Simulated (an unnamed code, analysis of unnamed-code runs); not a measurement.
# Capture and optical transitions at V_S (site 2) in SrAl2S4 (Cccm) (+1/0)

How strongly does a change of charge at V_S (site 2) couple to the lattice of SrAl2S4 (Cccm)? We take a cell of 56 host atoms with 1 S taken out, with the states relaxed beforehand.

Method: plane-wave PAW DFT, LDA; two charge states of a defect supercell on the line between their minima, with what follows for optical transitions and capture, in the unnamed code.

### 1. Starting point

The cell holds 55 atoms: 8 Sr, 16 Al and 31 S. Its edges and angles: a = 14.481 Å, b = 11.830 Å, c = 11.780 Å, α = 75.7°, β = 52.3°, γ = 52.0°. It derives from SrAl2S4 (space group Cccm). Nearest the centre at fractional (0.417, 0.417, 0.833): Al14 at 2.09 Å, Al12 at 2.09 Å, Sr6 at 3.12 Å, Sr8 at 3.14 Å, S49 at 3.37 Å, S52 at 3.38 Å, S48 at 3.53 Å, S30 at 3.63 Å.

Screening for the image-charge correction: ε∞ = (5.15, 4.65, 4.64), ε0 = (9.32, 8.46, 7.92), from a response run on this crystal (DFPT, PBEsol) at that run's own cell.

The cell's shortest repeat is 11.7 Å.

Found beforehand by place-levels on the two relaxed states: the level (+1/0) lies 0.86 eV above the valence top of a gap of 3.60 eV (LDA).

### 2. Charge 0 at its own minimum

This point is the zero of the line: the relaxed structure of the state that holds the electron.

Contents of cc1.q0.l0/input.yaml:

```yaml
crystal:
  lattice:
    - [0.0, 10.21102076, 10.2684208]
    - [5.87365829, 0.0, 10.2684208]
    - [5.87365829, 10.21102076, 0.0]
  atoms:
    - { symbol: Sr, position: [0.37603806039, 0.87271218749, 0.12332271376] }
    - { symbol: Sr, position: [0.37801289723, 0.87123431296, 0.62553422965] }
    - { symbol: Sr, position: [0.8746967513, 0.37403852431, 0.12756067263] }
    - { symbol: Sr, position: [0.87316338805, 0.37604322858, 0.62488205814] }
    - { symbol: Sr, position: [0.12743897315, 0.62384188883, 0.37325583383] }
    - { symbol: Sr, position: [0.11919005246, 0.63077113148, 0.87798605633] }
    - { symbol: Sr, position: [0.62586228184, 0.12542156656, 0.37504794744] }
    - { symbol: Sr, position: [0.63282446765, 0.11711969179, 0.87167387892] }
    - { symbol: Al, position: [0.12248430379, 0.87572118626, 0.11739038025] }
    - { symbol: Al, position: [0.12017269926, 0.8800582634, 0.6190222335] }
    - { symbol: Al, position: [0.61784928822, 0.38116769155, 0.1198799963] }
    - { symbol: Al, position: [0.60145244523, 0.39149963182, 0.63729429158] }
    - { symbol: Al, position: [0.3831443277, 0.61587362937, 0.38075178632] }
    - { symbol: Al, position: [0.39344961812, 0.59950802885, 0.86935991105] }
    - { symbol: Al, position: [0.87768615396, 0.12051406419, 0.38405472303] }
    - { symbol: Al, position: [0.88204446651, 0.1181801217, 0.88036151322] }
    - { symbol: Al, position: [0.37017430222, 0.12910531134, 0.3687935779] }
    - { symbol: Al, position: [0.37163219238, 0.13061248253, 0.86727475676] }
    - { symbol: Al, position: [0.87183783837, 0.62967953949, 0.36708610086] }
    - { symbol: Al, position: [0.8704548711, 0.62786365889, 0.86895926462] }
    - { symbol: Al, position: [0.13263380499, 0.36962392223, 0.13009463799] }
    - { symbol: Al, position: [0.13108446618, 0.36819426822, 0.6315835611] }
    - { symbol: Al, position: [0.62986606276, 0.86843674932, 0.13238687592] }
    - { symbol: Al, position: [0.63169344358, 0.86981620697, 0.63104613145] }
    - { symbol: S, position: [0.32919779566, 0.66761132507, 0.08554998886] }
    - { symbol: S, position: [0.32481189799, 0.67217340483, 0.59343536154] }
    - { symbol: S, position: [0.82424884612, 0.17622840016, 0.09224372299] }
    - { symbol: S, position: [0.81668546488, 0.1803258599, 0.59760180323] }
    - { symbol: S, position: [0.1782155778, 0.82225946979, 0.4068953513] }
    - { symbol: S, position: [0.18228043636, 0.81475610427, 0.90502159104] }
    - { symbol: S, position: [0.66959931345, 0.32722693899, 0.41723307211] }
    - { symbol: S, position: [0.67412218459, 0.32281056767, 0.9092530729] }
    - { symbol: S, position: [0.34558466834, 0.15987189243, 0.0712728661] }
    - { symbol: S, position: [0.34283958522, 0.15676348356, 0.57426824248] }
    - { symbol: S, position: [0.8414432237, 0.65722687279, 0.07546262259] }
    - { symbol: S, position: [0.84387774579, 0.65835660224, 0.57261285799] }
    - { symbol: S, position: [0.15872877499, 0.34084604797, 0.42580725859] }
    - { symbol: S, position: [0.16188896119, 0.34357700464, 0.92288664681] }
    - { symbol: S, position: [0.66037491242, 0.84185224507, 0.42479877863] }
    - { symbol: S, position: [0.6592366772, 0.83943618242, 0.92552052791] }
    - { symbol: S, position: [0.41627351052, 0.91594083919, 0.33370114232] }
    - { symbol: S, position: [0.41689541444, 0.91873107615, 0.83344355708] }
    - { symbol: S, position: [0.92076745354, 0.41487565514, 0.33055452424] }
    - { symbol: S, position: [0.91792791736, 0.41428385586, 0.83374194516] }
    - { symbol: S, position: [0.08259942719, 0.08063620956, 0.16820895208] }
    - { symbol: S, position: [0.08385530361, 0.08189041489, 0.66692446795] }
    - { symbol: S, position: [0.5839297787, 0.58196148574, 0.16687712481] }
    - { symbol: S, position: [0.58939577343, 0.58741367937, 0.66140889124] }
    - { symbol: S, position: [0.08663115055, 0.58297274673, 0.16379556058] }
    - { symbol: S, position: [0.08331080607, 0.58218924472, 0.66754115711] }
    - { symbol: S, position: [0.58417358752, 0.08131251772, 0.16661005561] }
    - { symbol: S, position: [0.58498607785, 0.08461078373, 0.66623312595] }
    - { symbol: S, position: [0.41716279608, 0.41519608797, 0.33364943126] }
    - { symbol: S, position: [0.91795676605, 0.91599341409, 0.3328455303] }
    - { symbol: S, position: [0.91768963889, 0.91566133514, 0.83313295965] }
  host:
    repeats: [1, 1, 1]
    atoms:
      - { symbol: Sr, position: [0.375, 0.875, 0.125] }
      - { symbol: Sr, position: [0.375, 0.875, 0.625] }
      # ... 54 more atoms of the perfect host
basis:
  ecutwfc: 420
  xc_grid: 2
hamiltonian:
  xc: lda
kpoints:
  mp_grid: { grid: [1, 1, 1] }
scf:
  occupations: { method: fermi_dirac, width: 0.01 }
  max_iter: 80
output:
  forces: true
  charged_corrections:
    epsilon: [5.15, 4.65, 4.64]
    static_epsilon: [9.32, 8.46, 7.92]
    defect_position: [0.416698, 0.416698, 0.833302]
  eigenvalues: true
checkpoint:
  read: "../q0.relax_smeared.run"
  write: "../cc1.q0.l0.run"
  compress: false
  write_wavefunctions: false
  write_every: 100000
```

On the command line:

```sh
> dft run input.yaml --threads 4 --pin off --max-ram 7536MiB --backend cpu --events-out ev --progress --plain --runs-dir out
```

Numbers of over 12 decimals in the logs are rounded to 6 here.

The log of the run:

```text
[... repeated set-up lines and file paths are left out, and long positions are rounded to six places ...]
Engine: dft, x86_64-unknown-linux-gnu
Pseudopotentials: kind: paw
Pseudopotential: Sr, paw, valence charge 10, recommended cutoff 420 eV (normal), Sr.paw
Pseudopotential: Al, paw, valence charge 3, recommended cutoff 420 eV (normal), Al.paw
Pseudopotential: S, paw, valence charge 6, recommended cutoff 420 eV (normal), S.paw
Functional definition: SPW92
  exchange = slater_x
  correlation = pw_c
Crystal: 55 atoms, lattice volume = 1231.719 Å³
Basis set: ecut = 420 eV, 24079 PW (Γ), exchange–correlation on 200×160×160 points (8 copies of the dense FFT grid, shifted against one another)
Bands: 212, of which v1, the nominal top of the filled ones, is band 157 counted from 1 (156 counted from 0)
Symmetry: 1 space group operations
Space group: P1 (ITA 1), of the structure as read, at distance tolerance 1.1e-4 Å
k-points: 1
Non-local potential: Sr, projectors of the file, l = 0: 3, l = 1: 2, l = 2: 2
Non-local potential: Al, projectors of the file, l = 0: 2, l = 1: 2, l = 2: 1
Non-local potential: S, projectors of the file, l = 0: 2, l = 1: 2, l = 2: 2
PAW form: soft (Blöchl's): semilocal exchange-correlation on the pseudo side does not see the compensation charge
PAW frozen core: Sr, regenerated for the run's functional, and the local potential with it (the file was generated under x = pbe(κ = 0.804, μ = 0.219515), c = pbe(β = 0.066725))
PAW frozen core: Al, regenerated for the run's functional, and the local potential with it (the file was generated under x = pbe(κ = 0.804, μ = 0.219515), c = pbe(β = 0.066725))
PAW frozen core: S, regenerated for the run's functional, and the local potential with it (the file was generated under x = pbe(κ = 0.804, μ = 0.219515), c = pbe(β = 0.066725))
PAW one-centre angular grid: Sr, 110 points (default); XC on 64 Gauss nodes
PAW one-centre angular grid: Al, 110 points (default); XC on 64 Gauss nodes
PAW one-centre angular grid: S, 110 points (default); XC on 64 Gauss nodes
Initial density: read from a saved state, or passed on in memory by an earlier SCF of this step, an earlier step, the calling program or the single point that the run made first
Initial wavefunctions: those read from a saved state, or passed on in memory by an earlier step or the calling program
Functional: x = slater, c = lda
SCF iter   1: F=—  HF=-62796.456645 eV  |F-HF|=—  |Δ(HF+E_count)|=         —  Δρ=4.56e-7  dr2=4.38e-9  ethr=4.41e-12  ⟨swp⟩=5.0  Hψ=526  notcnv=0
preconditioner: auto → Resta (q_TF=auto, 2.173 Å⁻¹)  ε∞=3.6  [insulator: Δε(μ)=2.740 eV  Ē_g=11.320 eV  σ=0.010 eV  W_gap=1.00  n_scr=192 (ndim 8)  ℏωp=18.3 eV  f_vac=0.032  D(μ)=0.00/eV (n_scr^D=0)  ε∞_Penn≈3.6]
SCF iter   2: F=-62796.456645 eV  HF=-62796.456645 eV  |F-HF|=3.49e-10  |Δ(HF+E_count)|=  5.38e-10  Δρ=2.91e-7  dr2=2.01e-9  ethr=1.40e-12  ⟨swp⟩=2.0  Hψ=372  notcnv=0
SCF 1 converged in 2 iterations: F = -62796.456645 eV  dr2 = 2.01e-9
  greatest PAW one-centre occupation: 0.986 electrons in one spin orbital (limit 2), on the Sr atom at site 7 (counted from 0), in its partial waves of l = 0
SCF converged after 2 iterations
Free energy (F): -62796.456645 eV
Harris-Foulkes:  -62796.456645 eV  (|F-HF|=3.49e-10)
Internal energy: -62796.456645 eV  (E = F + TS)
E sigma→0 (E₀):  -62796.456645 eV
Fermi energy:    6.757350 eV
--- Per-component energies (eV) ---
  E_band       = -960.285936
  E_kinetic    = 5710.236393
  E_local      = -10270.286357  (includes V_loc(G=0)·N_el)
  E_nonlocal   = 2731.671786
  E_hartree    = 2986.175260
  E_xc         = -5014.952724
  E_vxc        = -4520.653431  (∫ρ·V_xc dr)
  E_paw        = -45505.024105  (= ΣΔE_a)
  E_vpaw       = -583.605204  (= ΣTr[D̂ρ^β])
  E_aug_tail   = -0.000031  (compensation charges beyond the density's cutoff)
  E_ewald      = -13442.270539
  E_core_change = 7.993671  (= ΣΔE_core)
  E_smearing   = -0.000000  (= −TS)
  E_closure    = 0.000000  (closes the sum)
  Σ components = -62796.456645   (vs F -62796.456645, Δ=0.00e0)
--- Forces (eV/Å), atoms counted from 1 ---
  atom   1  Sr    -0.00026080     0.00002771    -0.00155727
  atom   2  Sr    -0.00049507     0.00123281    -0.00093552
  [... 3 atoms left out ...]
  atom   6  Sr    -0.00076470     0.00248271     0.00032503
  [... 1 atom left out ...]
  atom   8  Sr     0.00145193    -0.00365086    -0.00015346
  [... 3 atoms left out ...]
  atom  12  Al    -0.00193390     0.00232703    -0.00168798
  [... 1 atom left out ...]
  atom  14  Al     0.00204935    -0.00172060    -0.00155183
  [... 6 atoms left out ...]
  atom  21  Al     0.00029692    -0.00012901     0.00080291
  [... 6 atoms left out ...]
  atom  28  S      0.00004984    -0.00164775     0.00050381
  [... 1 atom left out ...]
  atom  30  S      0.00015070     0.00138343     0.00035564
  [... 17 atoms left out ...]
  atom  48  S      0.00012031    -0.00049525     0.00315819
  atom  49  S      0.00025773    -0.00044995    -0.00041237
  [... 2 atoms left out ...]
  atom  52  S     -0.00000458     0.00006035    -0.00067437
  [... 3 atoms left out ...]
  max |Σ_I F_I| component: 3.17e-6 eV/Å
--- Band table (eV) ---
  k-point 0: bands = ["-28.9673", "-28.9669", "-28.8892", "-28.8890", [... 204 left out ...] "10.6696", "10.6761", "10.7009", "10.7234"]
```

It took 2.4 s on 4 threads of Intel Xeon 6975P-C (Granite Rapids), shared host; peak memory 1.1 GiB.

### 3. Single points along the line

To see how much energy the lattice takes up, both states are solved on one line of structures that joins their minima and runs past them.

Structures on the straight line R(λ) = R₀ + λ (R₁ − R₀), with the centre of mass held: λ = 0 is the minimum of charge 0, λ = 1 that of charge +1. Each run starts from a saved state.

One of them, charge +1, moment 1, at λ = -0.4:

cc1.qp1_M1.lm0.4/input.yaml differs from cc1.q0.l0/input.yaml in the positions (at λ = -0.4) and in:

```yaml
total_charge: 1
magnetization:
  spin_polarized: true
  initial_magnetization: 1
  spin_locking: { lock_magnetization: hard }
output:
  forces: true
  charged_corrections:
    epsilon: [5.15, 4.65, 4.64]
    static_epsilon: [9.32, 8.46, 7.92]
    defect_position: [0.416698, 0.416698, 0.833302]
checkpoint:
  read: "../qp1_M1.relax_smeared.run"
  write: "../cc1.qp1_M1.lm0.4.run"
  compress: false
  write_wavefunctions: false
  write_every: 100000
```

The log of the run:

```text
[...]
Warning: checkpoint.read: the run can stay near the saved state's solution: 55 site(s) moved relative to the saved geometry (max |Δs| = 3.550e-2 fractional); [...]
[...]
Crystal: 55 atoms, lattice volume = 1231.719 Å³
Basis set: ecut = 420 eV, 24079 PW (Γ), exchange–correlation on 200×160×160 points (8 copies of the dense FFT grid, shifted against one another)
[...]
E_corr1          = +0.402166  (monopole, q²α_M/2ε̄L, of the cell on which ε is isotropic)
  F Makov-Payne    = n/a  (the rows are of the electrons' constant alone; dft place-levels tells what screens the charge)
  no potential alignment in this run, which stands beside a crystal: run the host's input off dft write-host-input, and read the two finished runs by dft place-levels (neither reads a slab, a wire or a sheet, whose cell leaves a vacuum)
--- Band table (eV) ---
[...]
[key lines of the parts left out:]
SCF converged after 12 iterations
Magnetization: 1.0000 μB (157.0000 up, 156.0000 down)
Free energy (F): -62801.058153 eV
Fermi energy:    4.593671 (↑ 6.050397, ↓ 4.592100) eV
```

Elapsed: 11 s, on 4 threads; peak memory 1.8 GiB.

One of them, charge 0, at λ = -0.4:

The input cc1.q0.lm0.4/input.yaml has the atoms of cc1.qp1_M1.lm0.4/input.yaml; these sections differ:

```yaml
checkpoint:
  read: "../q0.relax_smeared.run"
  write: "../cc1.q0.lm0.4.run"
  compress: false
  write_wavefunctions: false
  write_every: 100000
```

Left out against it: total_charge and magnetization.

The log of the run:

```text
[...]
Crystal: 55 atoms, lattice volume = 1231.719 Å³
Basis set: ecut = 420 eV, 24079 PW (Γ), exchange–correlation on 200×160×160 points (8 copies of the dense FFT grid, shifted against one another)
Bands: 212, of which v1, the nominal top of the filled ones, is band 157 counted from 1 (156 counted from 0)
Symmetry: 1 space group operations
[...]
k-points: 1
[...]
[... 6 atoms left out ...]
  atom  28  S      0.18956254    -0.05707614    -0.08503956
  [... 1 atom left out ...]
  atom  30  S     -0.19035948     0.05749180    -0.08520126
  [... 17 atoms left out ...]
  atom  48  S     -0.00060512    -0.00114874    -0.56808763
  atom  49  S     -0.04316755    -0.00547497     0.04568273
  [... 2 atoms left out ...]
  atom  52  S      0.04341425     0.00471561     0.04581658
  [... 3 atoms left out ...]
  max |Σ_I F_I| component: 2.28e-5 eV/Å
--- Band table (eV) ---
[...]
[key lines of the parts left out:]
SCF converged after 7 iterations
Free energy (F): -62796.328790 eV
Fermi energy:    6.447938 eV
```

Wall time 4.8 s (4 threads); peak memory 1.2 GiB; 17 s of CPU time.

All points, each state counted from its own lowest energy (eV):

```csv
λ,Q (amu½ Å),"charge +1, moment 1",charge 0
-0.4,-1.081,0.9985 *,0.1279
0,0.000,0.5232,0.0000
0.5,1.351,0.1270,0.1700
1,2.702,0.0000,0.6185
1.4,3.783,0.0716,1.1213
```

A star marks a point that may lie on another electronic state: levels at the Fermi energy are partly filled, the spin density has changed much against the state's minimum, or the energy drops under the curve of the other points.

The 10 points took 65 s together, 5.1 s each at the median.

On a common scale the upper curve is charge +1 with an electron at the conduction bottom, so its minimum is set 2.74 eV (gap less level) over that of charge 0.

### 4. Configuration-coordinate diagram

Each curve is fitted by a parabola E = ½ Ω² Q² through its own minimum; ħΩ is the phonon energy of the one effective mode and S = relaxation energy / ħΩ its Huang–Rhys factor.

Starred points are left out of the fits.

ΔQ = 2.702 amu½ Å, ΔR = 0.445 Å, so the mode's mass is 36.8 amu. Point groups read at 0.1 Å tolerance: 2 (lower state), 2 (upper state).

| state | ħΩ (meV) | relaxation energy (eV) | S | largest miss of the parabola (meV) |
| --- | --- | --- | --- | --- |
| charge +1, moment 1 | 24.4 | 0.523 | 21.43 | 11.7 |
| charge 0 | 25.9 | 0.619 | 23.92 | 34.5 |

The fit is rough: for the lower state it misses by up to 34 meV, the two points next to the minimum give ħΩ = 29 meV, and relaxation energy and ΔQ alone give 27 meV.

Move from the lower to the upper state's minimum by atom:

```
atom   x (Å)   y (Å)   z (Å)   size
Al14   0.170   0.018   0.214  0.274
Al12  -0.169  -0.017   0.209  0.269
 Sr4  -0.031   0.068   0.035  0.083
 Sr2   0.029  -0.069   0.035  0.083
 Sr6   0.040  -0.042  -0.045  0.073
 Sr8  -0.039   0.041  -0.044  0.072
 S25   0.048   0.035   0.018  0.062
 S31  -0.048  -0.034   0.016  0.061
 Sr1   0.035   0.020   0.015  0.043
 Sr3  -0.034  -0.020   0.014  0.042
 Sr7  -0.020  -0.019  -0.028  0.039
 Sr5   0.020   0.019  -0.027  0.039
```

### 5. Vertical changes of charge, corrected

In an optical transition the ions can't follow, so only the electrons screen the change of charge; place-levels corrects the end points with that in mind.

Contents of cc1.vertical.yaml:

```yaml
host:
  run: host.point.run
  levels_from: { run: edges.point.run }
states: [qp1_M1.point.run, q0.point.run]
geometry_from:
  qp1_M1.point.run: qp1_M1.relax_smeared.run
  q0.point.run: q0.relax_smeared.run
  host.point.run: host.relax.run
  cc1.qp1_M1.l1.run: qp1_M1.relax_smeared.run
  cc1.q0.l0.run: q0.relax_smeared.run
chemical_potentials:
  S:
    energy: -869.479588
    dataset: "<sha256 of the dataset>"
epsilon: [5.15, 4.65, 4.64]
static_epsilon: [9.32, 8.46, 7.92]
vertical:
  - { from: cc1.qp1_M1.l1.run, to: cc1.q0.l1.run, alignment: { sites: { defect_position: [0.416698, 0.416698, 0.833302] } } }
  - { from: cc1.q0.l0.run, to: cc1.qp1_M1.l0.run, alignment: { sites: { defect_position: [0.416698, 0.416698, 0.833302] } } }
```

On the command line:

```sh
> dft place-levels cc1.vertical.yaml -- --threads 4 --pin off --max-ram 7536MiB
```

The log of the run:

```text
[...]
(+1/0) 0.865 eV above the valence edge, 2.737 eV under the conduction edge
formation energy of charge +1: +2.647 eV with the Fermi level at the valence edge
formation energy of charge 0: +3.512 eV with the Fermi level at the valence edge
vertical +1 to 0: -1.954 eV against the conduction edge, +1.648 eV against the valence edge
  from vertical[0].from (cc1.qp1_M1.l1.run) to vertical[0].to (cc1.q0.l1.run): correction +0.114 eV (with +0.000 eV of the moments' energy among images, +0.000 omitted), at epsilon [5.15, 4.65, 4.64], the first's at [9.32, 8.46, 7.92]; [...]
  one-particle level at charge +1: +1.024 eV over the valence edge, correction -0.263 eV
  of that level: its mesh has one k-point along a cell vector, or a list of points, so that it can be tenths of an eV off: output.eigenstates.nscf_kmesh removes part of the error, and two divisions an axis in kpoints.mp_grid remove most of it
  one-particle level at charge 0: +2.298 eV over the valence edge, correction +0.491 eV
[...]
charge 0: +0.000 eV for its dipole among its images, +0.000 omitted
  of states[0] (qp1_M1.point.run): how wide its charge is, is not read beside other atoms or cores, and a band state would take no correction. [...]
  of states[1] (q0.point.run): its only k-point is the zone centre, where a defect's energies can be off by tenths of an eV or more: see "From the zone centre to a mesh" in the quickstart; [...]
  of vertical[0].from (cc1.qp1_M1.l1.run): its only k-point is the zone centre, where a defect's energies can be off by tenths of an eV or more: see "From the zone centre to a mesh" in the quickstart; [...]
  of vertical[0].to (cc1.q0.l1.run): its only k-point is the zone centre, where a defect's energies can be off by tenths of an eV or more: see "From the zone centre to a mesh" in the quickstart
  of vertical[1].from (cc1.q0.l0.run): its only k-point is the zone centre, where a defect's energies can be off by tenths of an eV or more: see "From the zone centre to a mesh" in the quickstart; [...]
  of vertical[1].to (cc1.qp1_M1.l0.run): its only k-point is the zone centre, where a defect's energies can be off by tenths of an eV or more: see "From the zone centre to a mesh" in the quickstart
```

Elapsed: 0.2 s, on 4 threads.

Vertical changes of charge, corrected (eV). The first two columns give the cost with the electron taken from or given to that edge; the vertical level is the first column, with its sign turned where an electron leaves. One-particle levels count from the valence top, with their correction in brackets; a star marks one that the program finds not clear of the host's bands.

```csv
charges,"cost, electron at the valence top","cost, electron at the conduction bottom",correction,"one-particle level, first charge",second charge
+1 to 0,1.65,-1.95,0.11,1.02 (-0.26),2.30 (+0.49)
0 to +1,-0.20,3.40,0.19,0.87 (+0.17),-0.42 (-0.55) *
```

(Continued in part 2 of 2.)

[Logs are printed without paths, hosts, clocks, repeated set-up lines and the standing remarks that a program may print on its own settings, such as how far it seeks lower states.]

[Hosts, paths, dates, database ids (printed as entryN), source tags and the programs' standing remarks are cut or masked in the printed files.]

[For some hosts the program warned that the k-mesh of the response run may be too coarse for force constants and the static dielectric constant; such warnings are not shown here.]
